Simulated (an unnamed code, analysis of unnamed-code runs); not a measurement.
# V_S (site 1) (+1) in a 56-atom cell of SrAl2S4 (Cccm), part 2 of 2

How does the lattice of SrAl2S4 (Cccm) respond to V_S (site 1) at charge +1, and which states lie at the filling edge? The model is a cell of 56 host atoms with 1 S taken out.

unnamed code; plane-wave PAW DFT, PBEsol; relaxation and single points of a defect supercell at fixed charge in a uniform background.

So far: The starting structure; Geometry, PBEsol.

**3. Levels and charges at this geometry**

Level of this step: plane-wave PAW DFT, PBEsol; single point of a charged defect supercell on the structure relaxed with PBEsol (unnamed code).

This run also reports how far each state near the gap is spread, and the spin density at the nuclei.

File qp1_M1.point/input.yaml:

```yaml
crystal:
  checkpoint: "../qp1_M1.relax_smeared.run"
  host: checkpoint
total_charge: 1
basis:
  ecutwfc: 420
  xc_grid: 2
hamiltonian:
  xc: pbesol
kpoints:
  mp_grid: { grid: [1, 1, 1] }
magnetization:
  spin_polarized: true
  initial_magnetization: 1
  spin_locking: { lock_magnetization: hard }
scf:
  occupations: { method: fermi_dirac, width: 0.01 }
  max_iter: 60
output:
  forces: true
  eigenvalues: true
  charged_corrections:
    epsilon: [5.15, 4.65, 4.64]
    static_epsilon: [9.32, 8.46, 7.92]
    defect_position: [0.323636, 0.676364, 0.591067]
  eigenstates: { localisation: true }
  populations: true
  efg: {}
checkpoint:
  read: "../qp1_M1.relax_smeared.run"
  write: "../qp1_M1.point.run"
  compress: false
  write_wavefunctions: false
  write_every: 100000
```

Started as:

```
> dft run input.yaml --threads 4 --pin off --max-ram 7536MiB --backend cpu --events-out ev --progress --plain --runs-dir out
```

Numbers of over 12 decimals in the logs are rounded to 6 here.

The program printed:

```text
[...]
crystal.checkpoint: the structure is that of <dir>, a `relax` run, at its step 14: its result, under pbesol at a charge of 1 e; 55 atoms read, 0 with a starting moment; crystal.structure_sha256 for this input is
Sr: output.efg is read without spin–orbit coupling, which moves field gradients at and beside such atoms by some per cent and up to a factor of two; PAW files take it under magnetization.noncollinear and magnetization.spin_orbit
[...]
Crystal: 55 atoms, lattice volume = 1277.713 Å³
Basis set: ecut = 420 eV, 24919 PW (Γ), exchange–correlation on 200×162×160 points (8 copies of the dense FFT grid, shifted against one another)
Bands: 212, of which v1, the nominal top of the filled ones, is band 157 counted from 1 (156 counted from 0)
Symmetry: 1 space group operations
[...]
k-points: 1
[...]
Starting moments: Σ|m| = 1 μB on 55 of 55 sites; this step starts from the density that it was given
[...]
SCF iter   1: F=—  HF=-63846.909943 eV  |F-HF|=—  |Δ(HF+E_count)|=         —  Δρ=5.56e-7 (↑5.56e-7 ↓5.46e-7)  dr2=2.13e-8  dr2_m=9.89e-11  M=1.000 μB ∫|m|=1.045 μB  β_m=0.30  ethr=2.16e-11  ⟨swp⟩=6.0  Hψ=1048  notcnv=0
[...]
SCF iter   2: F=-63846.909943 eV  HF=-63846.909943 eV  |F-HF|=1.33e-8  |Δ(HF+E_count)|=   6.96e-9  Δρ=4.22e-7 (↑4.22e-7 ↓4.12e-7)  dr2=1.28e-8  dr2_m=5.74e-11  M=1.000 μB ∫|m|=1.045 μB  ethr=6.82e-12  ⟨swp⟩=2.0  Hψ=728  notcnv=0
SCF 1 converged in 2 iterations: F = -63846.909943 eV  dr2 = 1.28e-8
[...]
SCF converged after 2 iterations
Magnetization: 1.0000 μB (157.0000 up, 156.0000 down)
Absolute magnetization: 1.0470 μB (∫|ρ↑−ρ↓|, with the PAW one-centre terms)
[...]
Per-site moments (μB) at R_I (Å): [(0.000721166, 1.256198), (0.00454058, 1.235657), (0.000308288, 1.261892), [... 52 left out ...]
Free energy (F): -63846.909943 eV
[...]
Internal energy: -63846.909943 eV  (E = F + TS)
E sigma→0 (E₀):  -63846.909943 eV
Fermi energy:    6.191628 (↑ 6.711205, ↓ 5.550484) eV
[...]
--- Forces (eV/Å), atoms counted from 1 ---
  atom   1  Sr     0.00115572    -0.00060041    -0.00107891
  atom   2  Sr     0.00011879     0.00108583    -0.00014363
  [... 3 atoms left out ...]
  atom   6  Sr     0.00097090     0.00097153    -0.00073526
  [... 3 atoms left out ...]
  atom  10  Al    -0.00614562    -0.00408068    -0.00026042
  [... 1 atom left out ...]
  atom  12  Al     0.00606875     0.00092054     0.00020946
  atom  13  Al     0.00017731    -0.00032337     0.00025384
  [... 14 atoms left out ...]
  atom  28  S     -0.00084467     0.00237201    -0.00041313
  atom  29  S      0.00022571    -0.00446711     0.00006871
  atom  30  S      0.00020578     0.00519360     0.00008858
  [... 14 atoms left out ...]
  atom  45  S     -0.00216982    -0.00036584    -0.00566442
  [... 9 atoms left out ...]
  atom  55  S     -0.00290875    -0.00033952     0.00583285
  max |Σ_I F_I| component: 1.87e-5 eV/Å
--- PAW observables at the nuclei: V_zz in 10²¹ V/m², potentials from the cell's mean, atoms counted from 1 ---
  [... 2 lines on atoms farther from the defect left out ...]
  atom   2  Sr V_zz =    +4.346593   η = 0.8341   by run symmetry: allowed
            electrostatic potential = -5505.809167 V   contact ρ = 400380.239790 e/Å³   contact ρ_s (e/Å³): all electrons +0.125418, valence +0.124833
  [... 6 lines on atoms farther from the defect left out ...]
  atom   6  Sr V_zz =    +4.346145   η = 0.8348   by run symmetry: allowed
[...]
atom  10  Al V_zz =    +3.909426   η = 0.5844   by run symmetry: allowed
[...]
atom  12  Al V_zz =    +3.219651   η = 0.5223   by run symmetry: allowed
[...]
atom  13  Al V_zz =    +1.000277   η = 0.4553   by run symmetry: allowed
[...]
atom  28  S  V_zz =    -6.870834   η = 0.6683   by run symmetry: allowed
[...]
atom  29  S  V_zz =    -5.502540   η = 0.5286   by run symmetry: allowed
[...]
atom  30  S  V_zz =    -6.236764   η = 0.3029   by run symmetry: allowed
[...]
atom  45  S  V_zz =    -5.542215   η = 0.2559   by run symmetry: allowed
[...]
atom  55  S  V_zz =    -5.542263   η = 0.2560   by run symmetry: allowed
[...]
F Makov-Payne    = n/a  (the rows are of the electrons' constant alone; dft place-levels tells what screens the charge)
[...]
--- Band table (eV) ---
[...]
--- Löwdin populations: 55 sites ---
  site symbol       q [e]    m [muB]
     0     Sr      8.3144     0.0063
     1     Sr      8.3132     0.0144
  [... 3 atoms left out ...]
     5     Sr      8.3132     0.0145
  [... 3 atoms left out ...]
     9     Al      2.4201     0.0034
  [... 1 atom left out ...]
    11     Al      2.4312     0.0041
    12     Al      2.7124     0.7045
  [... 14 atoms left out ...]
    27      S      6.5337     0.0721
    28      S      6.6022     0.0015
    29      S      6.5362     0.0032
  [... 14 atoms left out ...]
    44      S      6.5475    -0.0001
  [... 9 atoms left out ...]
    54      S      6.5475    -0.0001
  spilling = 0.012270 (of n_electrons = 313.000000)
```

Elapsed: 14 s, on 4 threads of Arm Neoverse V2, shared host; peak memory 1.9 GiB.

States next to the filling edge at the first k-point, on the run's own zero (eigenstates.tsv). The participation number counts the atoms that a state is spread over, of 55; bands count from 0.

| spin | band | energy (eV) | occupation | participation | largest share on | share |
| --- | --- | --- | --- | --- | --- | --- |
| down | 150 | 3.912 | 1.00 | 28.5 | S26 | 0.09 |
| down | 151 | 4.093 | 1.00 | 30.6 | S25 | 0.07 |
| down | 152 | 4.135 | 1.00 | 32.4 | S39 | 0.05 |
| down | 153 | 4.193 | 1.00 | 29.3 | S42 | 0.05 |
| down | 154 | 4.225 | 1.00 | 28.6 | S46 | 0.07 |
| down | 155 | 4.335 | 1.00 | 19.0 | S37 | 0.07 |
| down | 156 | 6.766 | 0.00 | 4.4 | Al13 | 0.46 |
| down | 157 | 7.818 | 0.00 | 12.2 | Al12 | 0.17 |
| down | 158 | 8.122 | 0.00 | 39.5 | Sr2 | 0.05 |
| down | 159 | 8.207 | 0.00 | 38.7 | Al15 | 0.06 |
| down | 160 | 8.366 | 0.00 | 42.4 | Al9 | 0.05 |
| up | 151 | 4.087 | 1.00 | 31.2 | S25 | 0.07 |
| up | 152 | 4.131 | 1.00 | 31.9 | S39 | 0.05 |
| up | 153 | 4.189 | 1.00 | 33.5 | S42 | 0.05 |
| up | 154 | 4.219 | 1.00 | 32.8 | S46 | 0.05 |
| up | 155 | 4.333 | 1.00 | 19.0 | S37 | 0.07 |
| up | 156 | 5.617 | 1.00 | 3.5 | Al13 | 0.52 |
| up | 157 | 7.805 | 0.00 | 12.1 | Al12 | 0.17 |
| up | 158 | 8.112 | 0.00 | 39.3 | Sr2 | 0.05 |
| up | 159 | 8.197 | 0.00 | 36.8 | Al15 | 0.07 |
| up | 160 | 8.300 | 0.00 | 41.5 | Al9 | 0.06 |
| up | 161 | 8.390 | 0.00 | 25.9 | Al10 | 0.12 |

Under PBEsol at the zone centre alone, the highest filled state is spin up, spread over 3 of 55 atoms, and the lowest empty one, 1.15 eV above it, is spin down, spread over 4 of 55 atoms.

Löwdin populations of the atoms near the centre, and their excess over far atoms of the same element, which can also hold differences between inequivalent host sites (the log counts sites from 0):

| atom | distance from the centre (Å) | electrons | excess |
| --- | --- | --- | --- |
| Al13 | 2.03 | 2.712 | 0.265 |
| Sr6 | 3.13 | 8.313 | 0.006 |
| Sr2 | 3.14 | 8.313 | 0.006 |
| S29 | 3.14 | 6.602 | 0.042 |
| S28 | 3.37 | 6.534 | -0.026 |
| Al10 | 3.41 | 2.420 | -0.027 |
| S30 | 3.71 | 6.536 | -0.024 |
| Al12 | 3.76 | 2.431 | -0.016 |

The largest moments in the atoms' spheres: Al13 0.14, S28 0.05, S52 0.03, S46 0.03, Sr6 0.00, Sr2 0.00 μB.

Contact couplings A = (2/3) μ0 ge μB gN μN ρs / (2S h), for each element's most abundant magnetic isotope:

| atom | isotope | distance from the centre (Å) | contact spin density (e/Å³) | A (MHz) |
| --- | --- | --- | --- | --- |
| Al13 | 27Al | 2.03 | 4.90 | 847.2 |
| S46 | 33S | 3.82 | 0.263 | 13.4 |
| S52 | 33S | 3.82 | 0.263 | 13.4 |
| S28 | 33S | 3.37 | 0.258 | 13.1 |
| Al11 | 27Al | 4.83 | 0.0745 | 12.9 |
| S31 | 33S | 6.70 | 0.211 | 10.8 |
| Al15 | 27Al | 5.91 | 0.0538 | 9.3 |
| S30 | 33S | 3.71 | 0.147 | 7.5 |
| Al22 | 27Al | 5.64 | 0.0393 | 6.8 |
| Al23 | 27Al | 5.65 | 0.0393 | 6.8 |

From the caveats of place-levels on the PBEsol run of this state at the zone centre alone, each cut to its opening words:

- charge +1 (1 μB): its only k-point is the zone centre, where a defect's energies can be off by tenths of an eV or more
- charge +1 (1 μB): its alignment with the host at atomic sites is doubtful: the mean over the far sites moves by -0.0973 eV from their farther parts to their nearer, more than [...]
- charge +1 (1 μB): the far atoms show a dipole or second moment of the defect's charge, for which the correction takes or leaves out 0.539 eV: further moments aren't read, and [...]
- charge +1 (1 μB): its displacements don't fall off away from the defect: farther atoms stand 0.061 Å off the host's places
- charge +1 (1 μB): flagged: stability check not made

**4. What came out**

```yaml
charge: +1
total_moment: 1.00 μB, locked in the input
energy_gained_in_the_first_finished_relaxation_of_this_state_as_set_up: 1.00 eV, from the randomly displaced start
largest_displacement_from_the_ideal_sites: 1.13 Å
atoms_nearest_to_the_centre: Al 2.03, Sr 3.13, Sr 3.14, S 3.14, S 3.37, Al 3.41 Å
correction_by_place_levels_image_charge_and_alignment_pbesol: 0.02 eV
highest_filled_state_at_the_first_k_point: spin up, spread over 3 of 55 atoms
lowest_empty_state_at_the_first_k_point: 1.15 eV above it, spin down, spread over 4 of 55 atoms
largest_contact_hyperfine_coupling: 847 MHz (27Al, Al13)
```

What this shows: At charge +1 the cell relaxes by 1.00 eV from its start (a figure that depends in part on that start) in its first finished relaxation; after the last one (PBEsol) atoms stand up to 1.13 Å from the ideal sites; at the first k-point the highest filled state is spread over 3 of 55 atoms and the lowest empty one lies 1.15 eV above it. place-levels (PBEsol) holds charge +1 at 1 μB, and puts (+2/+1) at 1.16 eV and (+1/0) at 1.26 eV above the valence top, with a gap of 3.80 eV. The energy fell by 0.997 eV from the randomly displaced start; against the sites as typed, Al10 ends farthest off, by 1.13 Å, once the mean shift is taken out. Against a neutral run at the same places, place-levels reads the difference in charge as narrow (1.27 Å where it is widest against the cell, wide from 1.60 Å); the carrier so read can be that of either run. Keep in mind: sampling at the zone centre alone can move energies of charged and open-shell states by tenths of an eV or more in cells of this size; PBEsol makes the gap too small and tends to spread out bound carriers.

[Logs are printed without paths, hosts, clocks, repeated set-up lines and the standing remarks that a program may print on its own settings, such as how far it seeks lower states.]

[Hosts, paths, dates, database ids (printed as entryN), source tags and the programs' standing remarks are cut or masked in the printed files.]

[A defect's name tells the site on which it was built; relaxed atoms can leave that site.]

[For some hosts the program warned that the k-mesh of the response run may be too coarse for force constants and the static dielectric constant; such warnings are not shown here.]
